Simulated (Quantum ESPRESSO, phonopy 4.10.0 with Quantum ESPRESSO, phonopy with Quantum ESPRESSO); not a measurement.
## TbP: vibrational entropy S against temperature, fitted and tested on a withheld row

System: TbP, 1 Tb and 1 P in the cell, space group Fm-3m. Cell as run: a = 3.965, b = 3.965, c = 3.965 Å, angles 60.0, 60.0, 60.0°, 2 atoms.

Method: DFT PBEsol, scalar-relativistic, plane waves, PseudoDojo norm-conserving, 4f in core pseudopotentials (phonopy 4.10.0 with Quantum ESPRESSO 7.5). Settings shared by all rows: cutoff 42 Ry, 5×5×5 k-mesh, Marzari-Vanderbilt occupations, smearing width 0.02 Ry, 2×2×2 supercell, displacement 0.02 Å, n displaced cells 2. The files freeze the 4f shell of Tb into the core, so its moment is left out. These are harmonic frequencies at zero temperature: anharmonic shifts and linewidths and thermal expansion are left out. Spin-orbit coupling is left out, which can matter for the heavy elements here. The 4f electrons are frozen in the core as for a trivalent ion, in files made for PBE, so their moments and any magnetic order are left out. The relaxation ran at 42 Ry, under the 50 Ry recommended for these files; the stress of so short a basis can leave the cell about one per cent too small.

Harmonic thermodynamic functions per atom, summed over the density of states scaled to three modes an atom; melting is ignored.

Results; the value marked ? is withheld:

```csv
temperature (K),vibrational entropy S (J/mol-atom/K)
0,0.00
50,2.66
100,9.65
200,22.16
300,31.16
400,?
500,43.29
600,47.73
700,51.51
800,54.80
900,57.71
1000,60.32
```

Choose a law, fit it, and give the withheld vibrational entropy S (temperature = 400 K).

**Law.** At high temperature the harmonic entropy is S = 3R [ln(T/θ₀) + 1] + b/T², with kθ₀ the geometric mean of ħω, so S − 3R ln T is a straight line in 1/T² (3R = 24.943 J/(mol K), T in K). Only rows from 300 K up are used. In symbols, S − 3R ln T = c0 + c1 (10⁴/T²), with vibrational entropy S in J/mol-atom/K.

**Fit.** Least squares on 7 rows: the means are 0.0338953 for 10⁴/T² and -111.778 for S − 3R ln T; the sums about the means are Sxx = 0.00758787 and Sxy = 0.0655274. So c1 = Sxy/Sxx = 8.6358 and c0 = -111.778 − c1 × 0.0338953 = -112.071.

```csv
temperature (K),10⁴/T²,S − 3R ln T,computed,fit,computed − fit
300,0.11111,-111.1117,31.16,31.160,0.000
500,0.04,-111.7235,43.29,43.288,0.002
600,0.027778,-111.8312,47.73,47.730,0.000
700,0.020408,-111.8962,51.51,51.511,-0.001
800,0.015625,-111.9369,54.80,54.801,-0.001
900,0.012346,-111.9649,57.71,57.710,0.000
1000,0.01,-111.9829,60.32,60.318,0.002
```

The intercept is 3R (1 − ln θ₀), so θ₀ = exp(1 − c0/3R) = 243 K, or 169 cm⁻¹.

**Prediction.** At temperature = 400 K, 10⁴/T² = 0.0625, the fit gives S − 3R ln T = -111.5313, so the law predicts 37.916 J/mol-atom/K. The computed value is 37.92 J/mol-atom/K, within one unit of its last digit of the prediction. The row lies between fitted rows, so this is an interpolation.

[Host names and launcher messages were left out of these logs when they were recorded.]

[Logs are printed without paths, hosts, clocks, repeated set-up lines and the standing remarks that a program may print on its own settings, such as how far it seeks lower states.]

[Hosts, paths, dates, database ids (printed as entryN), source tags and the programs' standing remarks are cut or masked in the printed files.]
